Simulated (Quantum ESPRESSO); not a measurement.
WN2 (R-3m), N K edge of atom 2, with 3 N at 1.70 Å (pyramidal, site symmetry 3m). Method: Quantum ESPRESSO XSpectra, PBE, excited-electron core hole (neutral cell), 12-atom cell with 5.8 Å between holes, 7×7×7 k points, dipole transitions, Lorentzian half width 0.3 eV up to 4 eV, rising linearly to 2.5 eV at 25 eV, without spin-orbit coupling.

```xyz
3
Lattice="1.4450 0.8343 5.4667 -1.4450 0.8343 5.4667 0.0000 -1.6685 5.4667" Properties=species:S:1:pos:R:3 pbc="T T T"
W     0.0000    0.0000    0.0000
N     0.0000    0.0000   13.4972
N     0.0000    0.0000    2.9028
```

Energy from the energy zero of the input (xe0, at the border of filled and empty states); a common scale on which the isotropic spectrum has a mean of 1 over the first 20 eV.

```tsv
E (eV)	curve 1	curve 2
-2.0	0.08	0.11
-1.0	0.19	0.24
0.0	1.46	1.21
1.0	2.13	2.60
2.0	1.22	4.57
3.0	0.65	4.54
4.0	0.54	3.06
5.0	0.51	1.79
6.0	0.38	1.22
7.0	0.38	0.52
8.0	0.45	0.39
9.0	0.43	0.33
10.0	0.35	0.31
11.0	0.31	0.34
12.0	0.32	0.44
13.0	0.39	0.54
14.0	0.45	0.51
15.0	0.49	0.41
16.0	0.57	0.33
17.0	0.66	0.29
18.0	0.70	0.29
19.0	0.71	0.31
20.0	0.67	0.31
21.0	0.63	0.31
22.0	0.60	0.31
23.0	0.56	0.32
24.0	0.52	0.32
25.0	0.49	0.33
26.0	0.47	0.35
27.0	0.45	0.38
28.0	0.43	0.42
29.0	0.43	0.45
30.0	0.42	0.46
31.0	0.41	0.46
32.0	0.40	0.45
```

**Question.** The curves are for the electric vector along different Cartesian axes of the cell as given, averaged over the symmetry-equivalent atoms. Which is which?

Curve 1: along z (c), main maxima 0.5 eV (2.45), 8.3 eV (0.45) and 18.8 eV (0.71). Curve 2: along x (⊥ c) (the other in-plane axis gives the same curve within 3 %), main maxima 2.4 eV (5.91), 4.2 eV (3.10) and 13.2 eV (0.55). A K edge sees empty p states on the absorber. Each direction probes the empty orbitals that point along it. The holes are only 5.8 Å apart, so the shape is probably not converged with cell size; no larger cell was run here. The structure is a published determination, not relaxed.

Run times and hardware (PBE, WN2, cutoff 50 Ry), on shared hosts:

| program | run | atoms | k-mesh | core hole | hardware | wall time |
| --- | --- | --- | --- | --- | --- | --- |
| Quantum ESPRESSO's pw.x | SCF | 3 | 11×11×11 | – | 4 MPI ranks of Intel Xeon Platinum 8488C (Sapphire Rapids) | 38 s |
| Quantum ESPRESSO's pw.x | SCF | 12 | 6×6×6 | XCH | 4 MPI ranks of Intel Xeon Platinum 8488C (Sapphire Rapids) | 2.2 min |
| Quantum ESPRESSO's xspectra.x | a stored spectrum broadened anew | 12 | 7×7×7 | XCH | 1 thread of Intel Xeon Platinum 8488C (Sapphire Rapids) | 10 s |

Each time is that of one step. Some steps read the files of earlier runs, which need not all be listed here.

[Banner, clock and machine lines of the logs are left out without a mark of their own.]

[Logs are printed without paths, hosts, clocks, repeated set-up lines and the standing remarks that a program may print on its own settings, such as how far it seeks lower states.]

[Hosts, paths, dates, database ids (printed as entryN), source tags and the programs' standing remarks are cut or masked in the printed files.]

[Lists of maxima count a maximum above −3 eV only where it reaches 4 % of the highest in the window and stands out from its surroundings by 2 % of it (1.5 % where it reaches 55 %); shoulders and weaker maxima are passed over, and of the rest the first, up to two pre-edge ones and the few strongest are named.]

[This study's Quantum ESPRESSO runs used version 7.5.]
